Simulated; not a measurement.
**V_Cu in AlCuCl4 (P-42c), charge +1**

One charge state (+1) of a vacancy in AlCuCl4 (P-42c), run in a cell of 48 host atoms with 1 Cu taken out.

Calculated with an electronic-structure code; plane-wave PAW DFT, PBEsol; relaxation and single points of a defect supercell at fixed charge in a uniform background.

**1. The starting structure**

The cell holds 47 atoms: 8 Al, 7 Cu and 32 Cl. Cell: a = 12.498 Å, b = 12.498 Å, c = 12.498 Å, α = 128.7°, β = 128.7°, γ = 75.6°. It derives from AlCuCl4 (space group P-42c). Nearest the centre at fractional (0.250, 0.750, 0.500): Cl25 at 2.29 Å, Cl45 at 2.29 Å, Cl33 at 2.29 Å, Cl29 at 2.29 Å, Al2 at 3.66 Å, Al6 at 3.66 Å, Al4 at 3.66 Å, Al5 at 3.66 Å. The cell carries charge +1.

The host's dielectric constants go in as inputs: (3.12, 3.12, 3.28) for the electrons alone, (4.27, 4.27, 5.45) with the ions, computed on the host (DFPT, PBEsol).

The cell's shortest repeat is 10.8 Å.

The run is spin-polarised, with the moment locked to 2 μB.

**2. Relaxing the atoms, PBEsol**

Random displacements of about 0.08 Å break the site symmetry at the start, so that the relaxation can reach a distorted minimum if there is one. Forces are taken at the zone centre alone. The cell holds 1 electron fewer than the neutral one, with a uniform background that keeps it neutral on the whole. The moment is locked at 2 μB to get this spin state; other moments, where tried, are runs of their own.

A first try with fixed occupations did not converge (100 cycles in all, 1.7 min). This run has a Fermi–Dirac width of 0.01 eV.

The input, qp1_M2.relax_smeared/input.yaml:

```yaml
crystal:
  lattice:
    - [-5.41419251, 5.41419251, 9.87823215]
    - [5.41419251, -5.41419251, 9.87823215]
    - [5.41419251, 5.41419251, -9.87823215]
  atoms:
    - { symbol: Al, position: [0.375, 0.125, 0.25] }
    - { symbol: Al, position: [0.375, 0.625, 0.75] }
    - { symbol: Al, position: [0.875, 0.125, 0.75] }
    - { symbol: Al, position: [0.875, 0.625, 0.25] }
    - { symbol: Al, position: [0.375, 0.125, 0.75] }
    - { symbol: Al, position: [0.375, 0.625, 0.25] }
    - { symbol: Al, position: [0.875, 0.125, 0.25] }
    - { symbol: Al, position: [0.875, 0.625, 0.75] }
    - { symbol: Cu, position: [0.0, 0.0, 0.0] }
    - { symbol: Cu, position: [0.0, 0.5, 0.5] }
    - { symbol: Cu, position: [0.5, 0.0, 0.5] }
    - { symbol: Cu, position: [0.5, 0.5, 0.0] }
    - { symbol: Cu, position: [0.25, 0.25, 0.0] }
    - { symbol: Cu, position: [0.25, 0.75, 0.5] }
    - { symbol: Cu, position: [0.75, 0.25, 0.5] }
    - { symbol: Cu, position: [0.75, 0.75, 0.0] }
    - { symbol: Cl, position: [0.05372254, 0.07143163, 0.25116377] }
    - { symbol: Cl, position: [0.05372254, 0.57143163, 0.75116377] }
    - { symbol: Cl, position: [0.55372254, 0.07143163, 0.75116377] }
    - { symbol: Cl, position: [0.55372254, 0.57143163, 0.25116377] }
    - { symbol: Cl, position: [0.32026786, 0.30255876, 0.74883623] }
    - { symbol: Cl, position: [0.32026786, 0.80255876, 0.24883623] }
    - { symbol: Cl, position: [0.82026786, 0.30255876, 0.24883623] }
    - { symbol: Cl, position: [0.82026786, 0.80255876, 0.74883623] }
    - { symbol: Cl, position: [0.32143163, 0.30372254, 0.25116377] }
    - { symbol: Cl, position: [0.32143163, 0.80372254, 0.75116377] }
    - { symbol: Cl, position: [0.82143163, 0.30372254, 0.75116377] }
    - { symbol: Cl, position: [0.82143163, 0.80372254, 0.25116377] }
    - { symbol: Cl, position: [0.19627746, 0.44744124, 0.0177091] }
    - { symbol: Cl, position: [0.19627746, 0.94744124, 0.5177091] }
    - { symbol: Cl, position: [0.69627746, 0.44744124, 0.5177091] }
    - { symbol: Cl, position: [0.69627746, 0.94744124, 0.0177091] }
    - { symbol: Cl, position: [0.42973214, 0.17856837, 0.9822909] }
    - { symbol: Cl, position: [0.42973214, 0.67856837, 0.4822909] }
    - { symbol: Cl, position: [0.92973214, 0.17856837, 0.4822909] }
    - { symbol: Cl, position: [0.92973214, 0.67856837, 0.9822909] }
    - { symbol: Cl, position: [0.42856837, 0.17973214, 0.4822909] }
    - { symbol: Cl, position: [0.42856837, 0.67973214, 0.9822909] }
    - { symbol: Cl, position: [0.92856837, 0.17973214, 0.9822909] }
    - { symbol: Cl, position: [0.92856837, 0.67973214, 0.4822909] }
    - { symbol: Cl, position: [0.19744124, 0.44627746, 0.5177091] }
    - { symbol: Cl, position: [0.19744124, 0.94627746, 0.0177091] }
    - { symbol: Cl, position: [0.69744124, 0.44627746, 0.0177091] }
    - { symbol: Cl, position: [0.69744124, 0.94627746, 0.5177091] }
    - { symbol: Cl, position: [0.05255876, 0.07026786, 0.74883623] }
    - { symbol: Cl, position: [0.05255876, 0.57026786, 0.24883623] }
    - { symbol: Cl, position: [0.55255876, 0.07026786, 0.24883623] }
    - { symbol: Cl, position: [0.55255876, 0.57026786, 0.74883623] }
  supercell: [1, 1, 1]
  defects: [{ vacancy: 13 }]
total_charge: 1
basis:
  ecutwfc: 420
  xc_grid: 2
hamiltonian:
  xc: pbesol
kpoints:
  mp_grid: { grid: [1, 1, 1] }
magnetization:
  spin_polarized: true
  initial_magnetization: 2
  spin_locking: { lock_magnetization: hard }
scf:
  occupations: { method: fermi_dirac, width: 0.01 }
  max_iter: 100
output:
  forces: true
  charged_corrections: { epsilon: [3.12, 3.12, 3.28], static_epsilon: [4.27, 4.27, 5.45] }
relax:
  f_tol: 0.03
  max_steps: 80
  random_displacement: { amplitude: 0.08, seed: 4624 }
checkpoint:
  write: "../qp1_M2.relax_smeared.run"
  compress: false
  write_wavefunctions: true
  write_every: 100000
```

On the command line:

```bash
> dft run input.yaml --threads 4 --pin off --max-ram 6594MiB --backend cpu --events-out ev --progress --plain --runs-dir out
```

Numbers of over 12 decimals in the logs are rounded to 6 here.

The log of the run:

```text
[... repeated set-up lines and file paths are left out, and long positions are rounded to six places ...]
Engine: dft, aarch64-unknown-linux-gnu
Pseudopotentials: kind: paw
Pseudopotential: Al, paw, valence charge 3, recommended cutoff 420 eV (normal), Al.paw
Pseudopotential: Cu, paw, valence charge 19, recommended cutoff 420 eV (normal), Cu.paw
Pseudopotential: Cl, paw, valence charge 7, recommended cutoff 420 eV (normal), Cl.paw
Functional definition: PBEsol
  exchange = pbesol_x
  correlation = pbesol_c
Crystal: 47 atoms, lattice volume = 1158.261 Å³
Basis set: ecut = 420 eV, 22517 PW (Γ), exchange–correlation on 180×180×180 points (8 copies of the dense FFT grid, shifted against one another)
Bands: 238, of which v1, the nominal top of the filled ones, is band 190 counted from 1 (189 counted from 0)
Symmetry: 1 space group operations
k-points: 1
Non-local potential: Al, projectors of the file, l = 0: 2, l = 1: 2, l = 2: 1
Non-local potential: Cu, projectors of the file, l = 0: 3, l = 1: 2, l = 2: 3, l = 3: 1
Non-local potential: Cl, projectors of the file, l = 0: 2, l = 1: 2, l = 2: 2
PAW form: soft (Blöchl's): semilocal exchange-correlation on the pseudo side does not see the compensation charge
PAW frozen core: Al, regenerated for the run's functional, and the local potential with it (the file was generated under x = pbe(κ = 0.804, μ = 0.219515), c = pbe(β = 0.066725))
PAW frozen core: Cu, regenerated for the run's functional, and the local potential with it (the file was generated under x = pbe(κ = 0.804, μ = 0.219515), c = pbe(β = 0.066725))
PAW frozen core: Cl, regenerated for the run's functional, and the local potential with it (the file was generated under x = pbe(κ = 0.804, μ = 0.219515), c = pbe(β = 0.066725))
PAW one-centre angular grid: Al, 110 points (default); XC on 64 Gauss nodes
PAW one-centre angular grid: Cu, 590 points (default); XC on 64 Gauss nodes
PAW one-centre angular grid: Cl, 110 points (default); XC on 64 Gauss nodes
Initial density: superposition of atomic densities (chi_scale 0.1, normalization cell, long waves kept (reshape's long-wave potential 0.47 eV rms))
Starting moments: Σ|m| = 2 μB on 47 of 47 sites
Initial wavefunctions: pseudopotential atomic-orbital guess
Functional: x = pbesol(κ = 0.804, μ = 0.123457), c = pbesol(β = 0.046)
SCF iter   1: F=—  HF=-84363.466767 eV  |F-HF|=—  |Δ(HF+E_count)|=         —  Δρ=5.68e-2 (↑5.24e-2 ↓5.68e-2)  dr2=1.53e2  dr2_m=4.56e-1  M=2.000 μB ∫|m|=2.062 μB  β_m=0.30  ethr=3.10e-3  ⟨swp⟩=7.0  Hψ=2022  notcnv=0  defer=46
preconditioner: auto → Resta (q_TF=auto, 2.266 Å⁻¹)  ε∞=3.6  [insulator: Δε(μ)=0.126 eV  Ē_g=12.087 eV  σ=0.010 eV  W_gap=1.00  n_scr=226 (ndim 8)  ℏωp=19.6 eV  f_vac=0.039  D(μ)=0.37/eV (n_scr^D=0)  ε∞_Penn≈3.6]
spin=Collinear: Resta preconditioning applied to the charge; magnetization (m = ρ↑ − ρ↓) channel mixes plain (no charge-response kernel on spin).
SCF iter   2: F=—  HF=-84326.474552 eV  |F-HF|=—  |Δ(HF+E_count)|=    3.70e1  Δρ=2.14e-2 (↑1.58e-2 ↓2.14e-2)  dr2=3.55e1  dr2_m=4.64e-1  M=2.000 μB ∫|m|=2.063 μB  β_m=0.35  ethr=3.10e-3  ⟨swp⟩=3.0  Hψ=1109  notcnv=0  defer=78
SCF iter   3: F=—  HF=-84319.909863 eV  |F-HF|=—  |Δ(HF+E_count)|=    6.56e0  Δρ=2.32e-2 (↑7.87e-3 ↓2.32e-2)  dr2=8.13e0  dr2_m=1.28e0  M=2.000 μB ∫|m|=2.118 μB  β_m=0.39  ethr=3.10e-3  ⟨swp⟩=3.0  Hψ=906  notcnv=0  defer=78
SCF iter   4: F=—  HF=-84320.383630 eV  |F-HF|=—  |Δ(HF+E_count)|=   4.74e-1  Δρ=3.09e-2 (↑8.77e-3 ↓3.09e-2)  dr2=1.46e1  dr2_m=1.92e0  M=2.000 μB ∫|m|=2.131 μB  β_m=0.34  ethr=2.14e-3  ⟨swp⟩=2.5  Hψ=947  notcnv=0  defer=78
SCF iter   5: F=—  HF=-84319.821597 eV  |F-HF|=—  |Δ(HF+E_count)|=   5.62e-1  Δρ=4.44e-2 (↑5.72e-3 ↓4.44e-2)  dr2=2.87e1  dr2_m=4.86e0  M=2.000 μB ∫|m|=2.150 μB  β_m=0.32  ethr=2.14e-3  ⟨swp⟩=4.0  Hψ=691  notcnv=0  defer=78
SCF iter   6: F=—  HF=-84320.424595 eV  |F-HF|=—  |Δ(HF+E_count)|=   6.03e-1  Δρ=2.81e-2 (↑7.40e-3 ↓2.81e-2)  dr2=1.23e1  dr2_m=1.46e0  M=2.000 μB ∫|m|=2.127 μB  β_m=0.27  ethr=2.14e-3  ⟨swp⟩=3.0  Hψ=949  notcnv=0  defer=77
SCF iter   7: F=—  HF=-84321.012532 eV  |F-HF|=—  |Δ(HF+E_count)|=   5.88e-1  Δρ=4.91e-2 (↑5.54e-3 ↓4.91e-2)  dr2=3.54e1  dr2_m=5.27e0  M=2.000 μB ∫|m|=2.170 μB  β_m=0.19  ethr=2.14e-3  ⟨swp⟩=3.0  Hψ=504  notcnv=0  defer=77  recentre
SCF iter   8: F=—  HF=-84319.772320 eV  |F-HF|=—  |Δ(HF+E_count)|=    1.24e0  Δρ=2.61e-2 (↑3.43e-3 ↓2.61e-2)  dr2=9.82e0  dr2_m=1.58e0  M=2.000 μB ∫|m|=2.126 μB  β_m=0.22  ethr=2.14e-3  ⟨swp⟩=3.0  Hψ=638  notcnv=0  defer=76
SCF iter   9: F=—  HF=-84319.654206 eV  |F-HF|=—  |Δ(HF+E_count)|=   1.18e-1  Δρ=3.33e-2 (↑2.55e-3 ↓3.33e-2)  dr2=1.60e1  dr2_m=2.72e0  M=2.000 μB ∫|m|=2.136 μB  β_m=0.17  ethr=2.14e-3  ⟨swp⟩=1.5  Hψ=549  notcnv=0  defer=76
SCF iter  10: F=—  HF=-84320.021557 eV  |F-HF|=—  |Δ(HF+E_count)|=   3.67e-1  Δρ=4.45e-2 (↑3.37e-3 ↓4.45e-2)  dr2=2.77e1  dr2_m=4.82e0  M=2.000 μB ∫|m|=2.182 μB  β_m=0.10  ethr=2.14e-3  ⟨swp⟩=2.0  Hψ=498  notcnv=0  defer=76
SCF iter  11: F=—  HF=-84319.704818 eV  |F-HF|=—  |Δ(HF+E_count)|=   3.17e-1  Δρ=3.90e-2 (↑3.20e-3 ↓3.90e-2)  dr2=2.12e1  dr2_m=3.90e0  M=2.000 μB ∫|m|=2.154 μB  β_m=0.08  ethr=2.14e-3  ⟨swp⟩=1.0  Hψ=548  notcnv=0  defer=76
SCF iter  12: F=—  HF=-84319.735562 eV  |F-HF|=—  |Δ(HF+E_count)|=   3.07e-2  Δρ=2.45e-2 (↑3.30e-3 ↓2.45e-2)  dr2=8.54e0  dr2_m=1.42e0  M=2.000 μB ∫|m|=2.133 μB  β_m=0.11  ethr=2.14e-3  ⟨swp⟩=1.0  Hψ=400  notcnv=0  defer=76
SCF iter  13: F=—  HF=-84319.537136 eV  |F-HF|=—  |Δ(HF+E_count)|=   1.98e-1  Δρ=1.71e-2 (↑2.84e-3 ↓1.71e-2)  dr2=4.14e0  dr2_m=7.20e-1  M=2.000 μB ∫|m|=2.095 μB  β_m=0.16  ethr=2.14e-3  ⟨swp⟩=2.0  Hψ=402  notcnv=0  defer=76
SCF iter  14: F=—  HF=-84319.537376 eV  |F-HF|=—  |Δ(HF+E_count)|=   2.41e-4  Δρ=2.03e-2 (↑1.77e-3 ↓2.03e-2)  dr2=5.55e0  dr2_m=1.10e0  M=2.000 μB ∫|m|=2.115 μB  β_m=0.12  ethr=1.09e-3  ⟨swp⟩=1.5  Hψ=549  notcnv=0  defer=76
SCF iter  15: F=—  HF=-84319.657384 eV  |F-HF|=—  |Δ(HF+E_count)|=   1.20e-1  Δρ=3.33e-2 (↑1.66e-3 ↓3.33e-2)  dr2=1.57e1  dr2_m=2.80e0  M=2.000 μB ∫|m|=2.149 μB  β_m=0.03  ethr=1.09e-3  ⟨swp⟩=1.0  Hψ=400  notcnv=0  defer=76  recentre
SCF iter  16: F=—  HF=-84319.467358 eV  |F-HF|=—  |Δ(HF+E_count)|=   1.90e-1  Δρ=1.34e-2 (↑2.23e-3 ↓1.34e-2)  dr2=2.41e0  dr2_m=4.91e-1  M=2.000 μB ∫|m|=2.093 μB  β_m=0.08  ethr=1.09e-3  ⟨swp⟩=2.0  Hψ=412  notcnv=0  defer=76
SCF iter  17: F=—  HF=-84319.487602 eV  |F-HF|=—  |Δ(HF+E_count)|=   2.02e-2  Δρ=1.12e-2 (↑2.37e-3 ↓1.12e-2)  dr2=1.87e0  dr2_m=3.11e-1  M=2.000 μB ∫|m|=2.096 μB  β_m=0.07  ethr=6.34e-4  ⟨swp⟩=1.5  Hψ=549  notcnv=0  defer=76
[...]
SCF iter  34: F=—  HF=-84320.806175 eV  |F-HF|=—  |Δ(HF+E_count)|=   1.41e-8  Δρ=4.17e-6 (↑6.25e-7 ↓4.17e-6)  dr2=3.09e-7  dr2_m=4.66e-8  M=2.000 μB ∫|m|=2.099 μB  β_m=0.07  ethr=8.65e-11  ⟨swp⟩=1.0  Hψ=398  notcnv=0  defer=78
SCF iter  35: F=—  HF=-84320.806175 eV  |F-HF|=—  |Δ(HF+E_count)|=   8.76e-9  Δρ=3.28e-6 (↑6.10e-7 ↓3.28e-6)  dr2=1.98e-7  dr2_m=2.90e-8  M=2.000 μB ∫|m|=2.099 μB  β_m=0.07  ethr=8.14e-11  ⟨swp⟩=1.0  Hψ=398  notcnv=0  defer=78
iter 36 did not close the SCF: its close was put off for a magnetic moment that had not settled (scf_convergence_deferred on its scf_iter line)
SCF iter  36: F=-84320.806175 eV  HF=-84320.806175 eV  |F-HF|=5.81e-8  |Δ(HF+E_count)|=   1.00e-8  Δρ=2.41e-6 (↑6.26e-7 ↓2.41e-6)  dr2=9.60e-8  dr2_m=1.76e-8  M=2.000 μB ∫|m|=2.099 μB  β_m=0.18  ethr=2.63e-11  ⟨swp⟩=1.0  Hψ=882  notcnv=0
SCF iter  37: F=—  HF=-84320.806175 eV  |F-HF|=—  |Δ(HF+E_count)|=   2.31e-9  Δρ=6.67e-6 (↑4.58e-7 ↓6.67e-6)  dr2=5.99e-7  dr2_m=1.20e-7  M=2.000 μB ∫|m|=2.099 μB  β_m=0.14  ethr=2.53e-11  ⟨swp⟩=1.0  Hψ=398  notcnv=0  defer=78  recentre
iter 38 did not close the SCF: its close was put off for a magnetic moment that had not settled (scf_convergence_deferred on its scf_iter line)
SCF iter  38: F=-84320.806175 eV  HF=-84320.806175 eV  |F-HF|=1.33e-8  |Δ(HF+E_count)|=   1.32e-9  Δρ=1.09e-6 (↑3.27e-7 ↓1.09e-6)  dr2=2.81e-8  dr2_m=2.93e-9  M=2.000 μB ∫|m|=2.099 μB  β_m=0.21  ethr=2.53e-11  ⟨swp⟩=2.0  Hψ=884  notcnv=0
SCF iter  39: F=—  HF=-84320.806175 eV  |F-HF|=—  |Δ(HF+E_count)|=   1.27e-9  Δρ=2.71e-6 (↑2.71e-7 ↓2.71e-6)  dr2=1.07e-7  dr2_m=1.87e-8  M=2.000 μB ∫|m|=2.099 μB  β_m=0.19  ethr=7.40e-12  ⟨swp⟩=1.0  Hψ=398  notcnv=0  defer=78  recentre
iter 40 did not close the SCF: its close was put off for a magnetic moment that had not settled (scf_convergence_deferred on its scf_iter line)
SCF iter  40: F=-84320.806175 eV  HF=-84320.806175 eV  |F-HF|=4.50e-8  |Δ(HF+E_count)|=  4.80e-10  Δρ=1.86e-6 (↑2.41e-7 ↓1.86e-6)  dr2=5.38e-8  dr2_m=8.23e-9  M=2.000 μB ∫|m|=2.099 μB  β_m=0.16  ethr=7.40e-12  ⟨swp⟩=1.0  Hψ=941  notcnv=0
iter 41 did not close the SCF: its close was put off for a magnetic moment that had not settled (scf_convergence_deferred on its scf_iter line)
SCF iter  41: F=-84320.806175 eV  HF=-84320.806175 eV  |F-HF|=2.82e-8  |Δ(HF+E_count)|=  7.57e-10  Δρ=1.42e-6 (↑2.20e-7 ↓1.42e-6)  dr2=3.31e-8  dr2_m=4.87e-9  M=2.000 μB ∫|m|=2.099 μB  β_m=0.13  ethr=7.40e-12  ⟨swp⟩=1.5  Hψ=931  notcnv=0
SCF iter  42: F=-84320.806175 eV  HF=-84320.806175 eV  |F-HF|=4.64e-9  |Δ(HF+E_count)|=  2.91e-10  Δρ=6.90e-7 (↑1.98e-7 ↓6.90e-7)  dr2=8.08e-9  dr2_m=1.46e-9  M=2.000 μB ∫|m|=2.099 μB  ethr=7.40e-12  ⟨swp⟩=1.0  Hψ=882  notcnv=0
SCF 5 converged in 42 iterations: F = -84320.806175 eV  dr2 = 8.08e-9
relax step   5: F+E_penalty+E_count = -84320.80617508 eV  Δ(F+E_penalty+E_count) = -3.057e-3 eV  max|allowed force component| = 5.283e-3 eV/Å  Δτ_max = 0.0220 Å  (42 SCF iters, accepted)
NSCF: frozen V_eff on 1 k-points
the band table was solved once a step of the walk had ended and its energy, with any forces and stress, was formed, with the checks that follow a solve (2087 applications of the Hamiltonian). They found nothing against the state; [...]
SCF converged after 42 iterations
Stability checked in part: among states of this total moment the steps that led to this state did not find it unstable. No probe was made; neither looks for a lower state of another moment (fixed_total_moment; see scf.lower_state_search)
Magnetization: 2.0000 μB (191.0000 up, 189.0000 down)
Absolute magnetization: 2.0839 μB (∫|ρ↑−ρ↓|, with the PAW one-centre terms)
Spin contamination: 0.0016 ħ² per cell (⟨S²⟩ above its minimum at these occupations)
Per-site moments (μB) at R_I (Å): [(-0.000364751, 0.891932), (-0.000232893, 0.860779), (-0.000365792, 0.891959), [... 44 left out ...]
Free energy (F): -84320.806175 eV
Harris-Foulkes:  -84320.806175 eV  (|F-HF|=4.64e-9)
Internal energy: -84320.786569 eV  (E = F + TS)
E sigma→0 (E₀):  -84320.796372 eV
Entropy (-TS):   -0.019606 eV (-0.417 meV/atom)
Fermi energy:    2.619562 (↑ 4.206743, ↓ 2.619562) eV
--- Per-component energies (eV) ---
  E_band       = -5028.527320
  E_kinetic    = 7420.820852
  E_local      = -58740.556261  (includes V_loc(G=0)·N_el)
  E_nonlocal   = 3830.659161
  E_hartree    = 25275.673196
  E_xc         = -4295.612177
  E_vxc        = -4880.149819  (∫ρ·V_xc dr)
  E_paw        = -35626.893206  (= ΣΔE_a)
  E_vpaw       = -3210.652963  (= ΣTr[D̂ρ^β])
  E_aug_tail   = 0.004689  (compensation charges beyond the density's cutoff)
  E_ewald      = -22188.989179
  E_core_change = 4.106355  (= ΣΔE_core)
  E_smearing   = -0.019606  (= −TS)
  E_closure    = -0.000000  (closes the sum)
  E_deformation_potential = 9.418586  (in the stress; not in F)
  Σ components = -84320.806175   (vs F -84320.806175, Δ=0.00e0)
--- Forces (eV/Å), atoms counted from 1 ---
  atom   1  Al    -0.00368837    -0.00149457    -0.00117917
  atom   2  Al     0.00068838    -0.00398464    -0.00157367
  [... 1 atom left out ...]
  atom   4  Al     0.00087804     0.00362064     0.00012320
  atom   5  Al    -0.00276310     0.00072699     0.00155328
  atom   6  Al     0.00361858    -0.00029755     0.00025485
  [... 14 atoms left out ...]
  atom  21  Cl     0.00059526     0.00281438     0.00220474
  [... 3 atoms left out ...]
  atom  25  Cl     0.00061827     0.00192996     0.00042556
  [... 3 atoms left out ...]
  atom  29  Cl     0.00052115     0.00001048    -0.00020651
  [... 3 atoms left out ...]
  atom  33  Cl     0.00054844     0.00020277     0.00090675
  [... 6 atoms left out ...]
  atom  40  Cl     0.00193718    -0.00085303    -0.00266626
  [... 4 atoms left out ...]
  atom  45  Cl    -0.00117993    -0.00114722    -0.00000096
  [... 2 atoms left out ...]
  max |Σ_I F_I| component: 2.13e-5 eV/Å
--- Charged-cell corrections in eV (Makov–Payne, q = +1.000 e, ε = [4.270, 4.270, 5.450]) ---
  F (periodic)     = -84320.806175  (uncorrected; the corrections below are reported, never added to it)
  E_corr1          = +0.427280  (monopole, q²α_M/2ε̄L, of the cell on which ε is isotropic)
  F Makov-Payne    = -84320.378895  (F + E_corr1; no measured alignment; for a localised charge, not one spread in a band: unchecked)
  no potential alignment in this run, which stands beside a crystal: run the host's input off dft write-host-input, and read the two finished runs by dft place-levels (neither reads a slab, a wire or a sheet, whose cell leaves a vacuum)
--- Band table (eV) ---
  k-point 0 ↑: bands = ["-108.0737", "-108.0718", "-108.0457", "-108.0451", [... 230 left out ...] "10.0518", "10.0534", "10.1456", "10.2332"]
  k-point 0 ↓: bands = ["-107.8062", "-107.8047", "-107.7840", "-107.7836", [... 230 left out ...] "10.0650", "10.0664", "10.1587", "10.2424"]
--- Relaxed structure (5 steps of the walk, 5 accepted, 0 SCFs on fresh bases) ---
  F+E_penalty+E_count = -84320.80617508 eV   max|allowed force component| = 5.283e-3 eV/Å
  atoms:
    - { symbol: Al, position: [0.375082, 0.123291, 0.248953] }
    - { symbol: Al, position: [0.373727, 0.636062, 0.757629] }
    [... 1 atom left out ...]
    - { symbol: Al, position: [0.880099, 0.617308, 0.245334] }
    - { symbol: Al, position: [0.364470, 0.120724, 0.738900] }
    - { symbol: Al, position: [0.383309, 0.626358, 0.263542] }
    [... 14 atoms left out ...]
    - { symbol: Cl, position: [0.328072, 0.795479, 0.240943] }
    [... 3 atoms left out ...]
    - { symbol: Cl, position: [0.312070, 0.806556, 0.755819] }
    [... 3 atoms left out ...]
    - { symbol: Cl, position: [0.193822, 0.948622, 0.506515] }
    [... 3 atoms left out ...]
    - { symbol: Cl, position: [0.443476, 0.687826, 0.495759] }
    [... 6 atoms left out ...]
    - { symbol: Cl, position: [0.204733, 0.444248, 0.533518] }
    [... 4 atoms left out ...]
    - { symbol: Cl, position: [0.052290, 0.557306, 0.246931] }
    [... 2 atoms left out ...]
```

It took 3.9 min on 4 threads of Arm Neoverse V2, shared host; peak memory 2.1 GiB; 15 min of CPU time.

The steps of the relaxation:

```
step  energy less that of the first step (eV)  largest force component (eV/Å)
   1                                   0.0000                          2.2807
   2                                  -1.0849                          0.9999
   3                                  -1.3705                          0.1050
   4                                  -1.4029                          0.0301
   5                                  -1.4060                          0.0053
```

The atoms that moved most (Å, from the sites as typed, ahead of the random displacement, the mean shift of all atoms taken out):

```
atom      dx      dy      dz  length
Cl18   0.128  -0.029   0.096   0.162
Cl21  -0.129   0.029   0.094   0.162
Cl40   0.030   0.127  -0.095   0.162
Cl39  -0.027  -0.126  -0.095   0.160
Cl29  -0.046  -0.089   0.107   0.147
Cl33   0.043   0.088   0.103   0.143
Cl45  -0.085   0.050  -0.103   0.142
Cl25   0.086  -0.050  -0.101   0.142
```

The largest force component ends at 0.0053 eV/Å, within the tolerance of 0.03 eV/Å. The energy fell by 1.41 eV, counted from the randomly displaced start.

Neighbours of the ideal centre at the end:

```
atom  distance (Å)
Cl45         2.366
Cl29         2.369
Cl33         2.372
Cl25         2.382
 Al6         3.614
 Al4         3.619
 Al5         3.621
 Al2         3.633
```

(Continued in part 2 of 2.)

[Logs are printed without paths, hosts, clocks, repeated set-up lines and the standing remarks that a program may print on its own settings, such as how far it seeks lower states.]

[Hosts, paths, dates, database ids (printed as entryN), source tags and the programs' standing remarks are cut or masked in the printed files.]

[A defect's name tells the site on which it was built; relaxed atoms can leave that site.]

[For some hosts the program warned that the k-mesh of the response run may be too coarse for force constants and the static dielectric constant; such warnings are not shown here.]
